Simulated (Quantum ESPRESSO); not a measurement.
# TePb (Fm-3m): phonons against volume, part 5 of 8

Which modes of TePb drive its thermal expansion?

Quantum ESPRESSO 7.5; DFT PBE, scalar-relativistic, plane waves, GBRV ultrasoft pseudopotentials.

So far. Step 4 (Self-consistent run): On a basis chosen for the relaxed cell the pressure is -0.008 GPa, small enough for phonons. Step 5 (Zone-centre response): The Born charges sum to zero within 0.025 e; the rest is removed before use. Acoustic frequencies in this log differ from zero by the error of the sum rule, which ph.x does not impose.

## (6) Forces on a displaced cell

One atom (for the harmonic constants) or a pair of atoms (for the cubic ones) is moved by a few hundredths of an ångström; the forces on all atoms give a column of force constants. The threshold is tight because the forces are small.

System of this step: TePb. The structure is orthorhombic, space group Imm2 (No. 44). Conventional cell: a = 9.282 Å, b = 13.126 Å, c = 9.282 Å, α = 90.00°, β = 90.00°, γ = 90.00°. Te has 6 Pb at 3.27 to 3.30 Å nearest. Nearest to Te lie 6 Pb at 3.28 Å. Nearest to Pb lie 6 Te at 3.28 Å. Farther neighbours and most contacts between anions are not listed.

Input file disp-00001.in:

```
&control
   calculation = 'scf'
   prefix = 'x'
   outdir = './tmp'
   pseudo_dir = './pseudo'
   tprnfor = .true.
   disk_io = 'none'
/
&system
   ibrav = 0
   nat = 16
   ntyp = 2
   ecutwfc = 40.0
   ecutrho = 240.0
   occupations = 'fixed'
   nbnd = 82
/
&electrons
   conv_thr = 1.0d-11
   mixing_beta = 0.7
   electron_maxstep = 100
/
ATOMIC_SPECIES
 Te    127.6000  Te.upf
 Pb    207.2000  Pb.upf
CELL_PARAMETERS angstrom
     0.000000000    6.563060678    6.563060678
     6.563060678    0.000000000    6.563060678
     6.563060678    6.563060678    0.000000000
ATOMIC_POSITIONS crystal
 Te     0.252154808   0.250000000   0.250000000
 Te     0.750000000   0.250000000   0.250000000
 Te     0.250000000   0.750000000   0.250000000
 Te     0.750000000   0.750000000   0.250000000
 Te     0.250000000   0.250000000   0.750000000
 Te     0.750000000   0.250000000   0.750000000
 Te     0.250000000   0.750000000   0.750000000
 Te     0.750000000   0.750000000   0.750000000
 Pb     0.000000000   0.000000000   0.000000000
 Pb     0.500000000   0.000000000   0.000000000
 Pb     0.000000000   0.500000000   0.000000000
 Pb     0.500000000   0.500000000   0.000000000
 Pb     0.000000000   0.000000000   0.500000000
 Pb     0.500000000   0.000000000   0.500000000
 Pb     0.000000000   0.500000000   0.500000000
 Pb     0.500000000   0.500000000   0.500000000
K_POINTS automatic
 3 3 3 0 0 0
```

Command:

```sh
$ OMP_NUM_THREADS=1 mpirun -n 4 pw.x -nk 4 -in disp-00001.in > disp-00001.out
```

What it wrote:

```text
[banner, memory and clock lines left out]
Program PWSCF v.7.5

     Message from routine setup:
     using ibrav=0 with symmetry is DISCOURAGED, use correct ibrav instead

     G-vector sticks info

     bravais-lattice index     =            0
     lattice parameter (alat)  =      17.5396  a.u.
     unit-cell volume          =    3815.4508 (a.u.)^3
     number of atoms/cell      =           16
     number of atomic types    =            2
     number of electrons       =       160.00
     number of Kohn-Sham states=           82
     kinetic-energy cutoff     =      40.0000  Ry
     charge density cutoff     =     240.0000  Ry
     scf convergence threshold =      1.0E-11
     mixing beta               =       0.7000
     number of iterations used =            8  plain     mixing
     Exchange-correlation= SLA  PW   PBE  PBE
                           (   1   4   3   4   0   0   0)

     celldm(1)=  17.539624  celldm(2)=   0.000000  celldm(3)=   0.000000
     celldm(4)=   0.000000  celldm(5)=   0.000000  celldm(6)=   0.000000

     crystal axes: (cart. coord. in units of alat)
               a(1) = (   0.000000   0.707107   0.707107 )
               a(2) = (   0.707107   0.000000   0.707107 )
               a(3) = (   0.707107   0.707107   0.000000 )

     reciprocal axes: (cart. coord. in units 2 pi/alat)
               b(1) = ( -0.707107  0.707107  0.707107 )
               b(2) = (  0.707107 -0.707107  0.707107 )
               b(3) = (  0.707107  0.707107 -0.707107 )

     PseudoPot. # 1 for Te read from file:
     ./pseudo/Te.upf
     Pseudo is Ultrasoft + core correction, Zval =  6.0
     Using radial grid of  891 points,  5 beta functions with:
                l(1) =   0
                l(2) =   0
                l(3) =   1
                l(4) =   1
                l(5) =   2
     Q(r) pseudized with  6 coefficients,  rinner =    1.800   1.800   1.800
                                                       1.800   1.800

     PseudoPot. # 2 for Pb read from file:
     ./pseudo/Pb.upf
     Pseudo is Ultrasoft + core correction, Zval = 14.0
     Using radial grid of  899 points,  6 beta functions with:
                l(1) =   0
                l(2) =   0
                l(3) =   1
                l(4) =   1
                l(5) =   2
                l(6) =   2
     Q(r) pseudized with  6 coefficients,  rinner =    1.000   1.000   1.000
                                                       1.000   1.000

     atomic species   valence    mass     pseudopotential
     Te                6.00   127.60000     Te( 1.00)
     Pb               14.00   207.20000     Pb( 1.00)

      4 Sym. Ops. (no inversion) found ( 2 have fractional translation)

   Cartesian axes

     site n.     atom                  positions (alat units)
         1        Te     tau(   1) = (   0.3535534   0.3550771   0.3550771  )
         2        Te     tau(   2) = (   0.3535534   0.7071068   0.7071068  )
         3        Te     tau(   3) = (   0.7071068   0.3535534   0.7071068  )
         4        Te     tau(   4) = (   0.7071068   0.7071068   1.0606602  )
         5        Te     tau(   5) = (   0.7071068   0.7071068   0.3535534  )
         6        Te     tau(   6) = (   0.7071068   1.0606602   0.7071068  )
         7        Te     tau(   7) = (   1.0606602   0.7071068   0.7071068  )
         8        Te     tau(   8) = (   1.0606602   1.0606602   1.0606602  )
         9        Pb     tau(   9) = (   0.0000000   0.0000000   0.0000000  )
        10        Pb     tau(  10) = (   0.0000000   0.3535534   0.3535534  )
        11        Pb     tau(  11) = (   0.3535534   0.0000000   0.3535534  )
        12        Pb     tau(  12) = (   0.3535534   0.3535534   0.7071068  )
        13        Pb     tau(  13) = (   0.3535534   0.3535534   0.0000000  )
        14        Pb     tau(  14) = (   0.3535534   0.7071068   0.3535534  )
        15        Pb     tau(  15) = (   0.7071068   0.3535534   0.3535534  )
        16        Pb     tau(  16) = (   0.7071068   0.7071068   0.7071068  )

     number of k points=     8
                       cart. coord. in units 2pi/alat
        k(    1) = (   0.0000000   0.0000000   0.0000000), wk =   0.0740741
        k(    2) = (   0.2357023   0.2357023  -0.2357023), wk =   0.2962963
        k(    3) = (   0.4714045   0.0000000  -0.0000000), wk =   0.1481481
        k(    4) = (  -0.0000000  -0.4714045   0.4714045), wk =   0.1481481
        k(    5) = (   0.2357023   0.2357023   0.2357023), wk =   0.2962963
        k(    6) = (  -0.0000000   0.4714045   0.0000000), wk =   0.2962963
        k(    7) = (  -0.4714045  -0.0000000  -0.4714045), wk =   0.5925926
        k(    8) = (   0.0000000   0.4714045   0.4714045), wk =   0.1481481

     Dense  grid:   239705 G-vectors     FFT dimensions: (  90,  90,  90)

     Smooth grid:   130437 G-vectors     FFT dimensions: (  72,  72,  72)

     Check: negative core charge=   -0.000002

     Initial potential from superposition of free atoms

     starting charge     159.9795, renormalised to     160.0000

     negative rho (up, down):  1.314E-01 0.000E+00
     Starting wfcs are  104 randomized atomic wfcs

     per-process dynamical memory:   235.1 Mb

     Self-consistent Calculation

     iteration #  1     ecut=    40.00 Ry     beta= 0.70
     Davidson diagonalization with overlap
     ethr =  1.00E-02,  avg # of iterations =  2.0

     Threshold (ethr) on eigenvalues was too large:
     Diagonalizing with lowered threshold

     Davidson diagonalization with overlap
     ethr =  2.20E-04,  avg # of iterations =  2.0

     negative rho (up, down):  1.246E-01 0.000E+00

     total energy              =   -1525.59833975 Ry
     estimated scf accuracy    <       0.33674779 Ry

     iteration #  2     ecut=    40.00 Ry     beta= 0.70
     Davidson diagonalization with overlap
     ethr =  2.10E-04,  avg # of iterations =  4.5

     negative rho (up, down):  1.275E-01 0.000E+00

     total energy              =   -1525.70354576 Ry
     estimated scf accuracy    <       0.14996256 Ry

     iteration #  3     ecut=    40.00 Ry     beta= 0.70
     Davidson diagonalization with overlap
     ethr =  9.37E-05,  avg # of iterations =  2.6

     negative rho (up, down):  1.275E-01 0.000E+00

     total energy              =   -1525.72875583 Ry
     estimated scf accuracy    <       0.00318612 Ry

     iteration #  4     ecut=    40.00 Ry     beta= 0.70
     Davidson diagonalization with overlap
     ethr =  1.99E-06,  avg # of iterations =  6.2

     negative rho (up, down):  1.275E-01 0.000E+00

     total energy              =   -1525.73189492 Ry
     estimated scf accuracy    <       0.00377976 Ry

[...]
total energy              =   -1525.73201739 Ry
     estimated scf accuracy    <       0.00027453 Ry

     iteration #  7     ecut=    40.00 Ry     beta= 0.70
     Davidson diagonalization with overlap
     ethr =  1.72E-07,  avg # of iterations =  8.5

     negative rho (up, down):  1.280E-01 0.000E+00

     total energy              =   -1525.73215468 Ry
     estimated scf accuracy    <       0.00001518 Ry

     iteration #  8     ecut=    40.00 Ry     beta= 0.70
     Davidson diagonalization with overlap
     ethr =  9.48E-09,  avg # of iterations = 12.6

     negative rho (up, down):  1.285E-01 0.000E+00

     total energy              =   -1525.73218170 Ry
     estimated scf accuracy    <       0.00000233 Ry

     iteration #  9     ecut=    40.00 Ry     beta= 0.70
     Davidson diagonalization with overlap
     ethr =  1.45E-09,  avg # of iterations =  8.4

     negative rho (up, down):  1.285E-01 0.000E+00

     total energy              =   -1525.73218272 Ry
     estimated scf accuracy    <       0.00000433 Ry

     iteration # 10     ecut=    40.00 Ry     beta= 0.70
     Davidson diagonalization with overlap
     ethr =  1.45E-09,  avg # of iterations =  2.0

     negative rho (up, down):  1.285E-01 0.000E+00

     total energy              =   -1525.73218217 Ry
     estimated scf accuracy    <       0.00000257 Ry

     iteration # 11     ecut=    40.00 Ry     beta= 0.70
     Davidson diagonalization with overlap
     ethr =  1.45E-09,  avg # of iterations =  2.0

     negative rho (up, down):  1.284E-01 0.000E+00

     total energy              =   -1525.73218212 Ry
     estimated scf accuracy    <       0.00000051 Ry

     iteration # 12     ecut=    40.00 Ry     beta= 0.70
     Davidson diagonalization with overlap
     ethr =  3.20E-10,  avg # of iterations =  6.5

     negative rho (up, down):  1.284E-01 0.000E+00

     total energy              =   -1525.73218236 Ry
     estimated scf accuracy    <       0.00000002 Ry

     iteration # 13     ecut=    40.00 Ry     beta= 0.70
     Davidson diagonalization with overlap
     ethr =  1.27E-11,  avg # of iterations = 12.8

     negative rho (up, down):  1.284E-01 0.000E+00

     total energy              =   -1525.73218238 Ry
     estimated scf accuracy    <          9.2E-09 Ry

     iteration # 14     ecut=    40.00 Ry     beta= 0.70
     Davidson diagonalization with overlap
     ethr =  5.75E-12,  avg # of iterations =  6.9

     negative rho (up, down):  1.284E-01 0.000E+00

     total energy              =   -1525.73218239 Ry
     estimated scf accuracy    <          1.3E-09 Ry

     iteration # 15     ecut=    40.00 Ry     beta= 0.70
     Davidson diagonalization with overlap
     ethr =  8.22E-13,  avg # of iterations = 11.2

     negative rho (up, down):  1.284E-01 0.000E+00

     total energy              =   -1525.73218239 Ry
     estimated scf accuracy    <          2.0E-10 Ry

     iteration # 16     ecut=    40.00 Ry     beta= 0.70
     Davidson diagonalization with overlap
     ethr =  1.22E-13,  avg # of iterations =  8.0

     negative rho (up, down):  1.284E-01 0.000E+00

     total energy              =   -1525.73218239 Ry
     estimated scf accuracy    <          3.2E-11 Ry

     iteration # 17     ecut=    40.00 Ry     beta= 0.70
     Davidson diagonalization with overlap
     ethr =  1.00E-13,  avg # of iterations =  2.0

     negative rho (up, down):  1.284E-01 0.000E+00

     End of self-consistent calculation

          k = 0.0000 0.0000 0.0000 ( 16361 PWs)   bands (ev):

    -9.9106  -9.9105  -9.9105  -9.8749  -9.8747  -9.8746  -9.8745  -9.8744
    -9.8744  -9.8743  -9.8743  -9.8671  -9.8670  -9.8668  -9.8629  -9.8629
    -9.8598  -9.8595  -9.8590  -9.8565  -9.8561  -9.8555  -9.8555  -9.8540
    -9.8539  -9.8538  -9.8447  -9.8443  -9.8441  -9.8440  -9.8439  -9.8438
    -9.8437  -9.8433  -9.8374  -9.8371  -9.8369  -9.8368  -9.8366  -9.8361
    -4.8474  -3.5344  -3.5342  -3.5342  -3.5341  -3.3308  -3.3307  -3.3306
    -1.5536  -1.5536  -1.5535  -1.5534  -0.4424  -0.4424  -0.4423   1.0795
     2.6614   2.6614   2.6614   4.2672   4.2673   4.2673   4.2673   4.2674
     4.2674   5.6309   5.6311   5.6311   6.0544   6.0544   6.0544   6.0545
     6.0545   6.0546   6.0546   6.0546   6.7984   6.7984   6.7986   6.7986
     7.6015   7.6015

          k = 0.2357 0.2357-0.2357 ( 16298 PWs)   bands (ev):

    -9.9008  -9.9008  -9.9007  -9.8826  -9.8823  -9.8823  -9.8716  -9.8714
    -9.8695  -9.8692  -9.8689  -9.8653  -9.8652  -9.8632  -9.8629  -9.8628
    -9.8585  -9.8584  -9.8584  -9.8583  -9.8574  -9.8569  -9.8566  -9.8555
    -9.8543  -9.8536  -9.8480  -9.8478  -9.8472  -9.8468  -9.8468  -9.8433
    -9.8429  -9.8426  -9.8409  -9.8404  -9.8402  -9.8391  -9.8391  -9.8389
    -4.6268  -4.0306  -3.5012  -3.4985  -3.4960  -3.3995  -3.3970  -3.3945
[...]
8.3069   8.7062

          k = 0.4714 0.0000-0.0000 ( 16261 PWs)   bands (ev):

[...]
8.2768   8.2826

          k =-0.0000-0.4714 0.4714 ( 16278 PWs)   bands (ev):

[...]
8.3415   8.3430

          k = 0.2357 0.2357 0.2357 ( 16298 PWs)   bands (ev):

[...]
8.3069   8.7063

          k =-0.0000 0.4714 0.0000 ( 16261 PWs)   bands (ev):

[...]
8.2791   8.2824

          k =-0.4714-0.0000-0.4714 ( 16278 PWs)   bands (ev):

[...]
8.3415   8.3424

          k = 0.0000 0.4714 0.4714 ( 16278 PWs)   bands (ev):

[...]
-9.8612  -9.8600  -9.8594  -9.8589  -9.8576  -9.8538  -9.8538  -9.8525
    -9.8518  -9.8509  -9.8506  -9.8498  -9.8495  -9.8482  -9.8473  -9.8468
    -9.8464  -9.8456  -9.8451  -9.8428  -9.8424  -9.8412  -9.8401  -9.8384
    -4.2795  -4.0895  -4.0894  -3.6132  -3.6131  -3.2826  -3.2805  -3.2789
    -1.1895  -1.1895  -1.1857  -0.8608  -0.8607  -0.3963  -0.3962  -0.2065
     3.2904   3.7713   3.7714   3.8682   3.8683   4.0542   4.0543   4.4328
     4.4329   4.7736   5.0715   5.0752   5.0839   5.1300   5.1301   5.3024
     5.7375   5.7375   5.9410   5.9410   6.1476   6.4578   6.4578   6.6231
     8.3416   8.3424

     highest occupied, lowest unoccupied level (ev):     6.7986    7.6015

!    total energy              =   -1525.73218239 Ry
     estimated scf accuracy    <          4.7E-12 Ry

     The total energy is the sum of the following terms:
     one-electron contribution =    -386.56489110 Ry
     hartree contribution      =     287.39307990 Ry
     xc contribution           =    -622.35333761 Ry
     ewald contribution        =    -804.20703357 Ry

     convergence has been achieved in  17 iterations

     negative rho (up, down):  1.284E-01 0.000E+00

     Forces acting on atoms (cartesian axes, Ry/au):

     atom    1 type  1   force =     0.00000000   -0.00148079   -0.00148079
     atom    2 type  1   force =    -0.00000000    0.00023488    0.00023488
     atom    3 type  1   force =     0.00009367    0.00006027    0.00014106
     atom    4 type  1   force =    -0.00009367    0.00014106    0.00006027
     atom    5 type  1   force =     0.00009367    0.00014106    0.00006027
     atom    6 type  1   force =    -0.00009367    0.00006027    0.00014106
     atom    7 type  1   force =    -0.00000000    0.00004740    0.00004740
     atom    8 type  1   force =    -0.00000000    0.00079614    0.00079614
     atom    9 type  2   force =     0.00000057   -0.00003083   -0.00003083
     atom   10 type  2   force =     0.00000042   -0.00003954   -0.00003954
     atom   11 type  2   force =     0.00000000    0.00008925   -0.00003902
     atom   12 type  2   force =    -0.00000000   -0.00003968    0.00012988
     atom   13 type  2   force =     0.00000000   -0.00003902    0.00008925
     atom   14 type  2   force =    -0.00000000    0.00012988   -0.00003968
     atom   15 type  2   force =    -0.00000042   -0.00003954   -0.00003954
     atom   16 type  2   force =    -0.00000057   -0.00003083   -0.00003083

     Total force =     0.002442     Total SCF correction =     0.000005
     Message from routine punch:
     Nothing written, as per user request (disk_io='none')
```

The job ended after 3.1 min (4 MPI ranks of Arm Neoverse V2, shared host; 13 min of CPU time).

Numbers from this step:

```yaml
gap_on_the_k_mesh: 0.8029 eV
```

At this level the gap is 0.80 eV on the k-mesh of the self-consistent run, which can miss the band edges.

## (7) A displaced supercell

One atom (for the harmonic constants) or a pair of atoms (for the cubic ones) is moved by a few hundredths of an ångström; the forces on all atoms give a column of force constants. The threshold is tight because the forces are small.

disp-00002.in, as its differences from disp-00001.in of step 6:

```diff
@@ -30,3 +30,3 @@
 ATOMIC_POSITIONS crystal
- Te     0.252154808   0.250000000   0.250000000
+ Te     0.250000000   0.250000000   0.250000000
  Te     0.750000000   0.250000000   0.250000000
@@ -38,3 +38,3 @@
  Te     0.750000000   0.750000000   0.750000000
- Pb     0.000000000   0.000000000   0.000000000
+ Pb     0.002154808   0.000000000   0.000000000
  Pb     0.500000000   0.000000000   0.000000000
```

Command:

```sh
$ OMP_NUM_THREADS=1 mpirun -n 4 pw.x -nk 4 -in disp-00002.in > disp-00002.out
```

What it wrote:

```text
[banner, memory and clock lines left out]
Program PWSCF v.7.5

     Message from routine setup:
     using ibrav=0 with symmetry is DISCOURAGED, use correct ibrav instead

     G-vector sticks info

     bravais-lattice index     =            0
     lattice parameter (alat)  =      17.5396  a.u.
     unit-cell volume          =    3815.4508 (a.u.)^3
     number of atoms/cell      =           16
     number of atomic types    =            2
     number of electrons       =       160.00
[...]
atom    1 type  1   force =    -0.00000002   -0.00003069   -0.00003069
     atom    2 type  1   force =    -0.00000250   -0.00003968   -0.00003968
     atom    3 type  1   force =     0.00000000    0.00012949   -0.00003949
[...]
atom   15 type  2   force =    -0.00000000   -0.00027395   -0.00027395
     atom   16 type  2   force =    -0.00000000    0.00077591    0.00077591

     Total force =     0.002085     Total SCF correction =     0.000006
     Message from routine punch:
     Nothing written, as per user request (disk_io='none')
[key lines of the parts left out:]
!    total energy              =   -1525.73219407 Ry
convergence has been achieved in  18 iterations
```

It took 3.3 min on 4 MPI ranks.

(Continued in part 6 of 8.)

[Logs are printed without paths, hosts, clocks, repeated set-up lines and the standing remarks that a program may print on its own settings, such as how far it seeks lower states.]

[Hosts, paths, dates, database ids (printed as entryN), source tags and the programs' standing remarks are cut or masked in the printed files.]

[A step with changed settings may run another functional than the one named; its input shows which.]

[Pressures of single members of a volume series are the stress at the run's cutoff; with an incomplete basis they can lie off −dE/dV of the same runs, and they are not shown converged.]
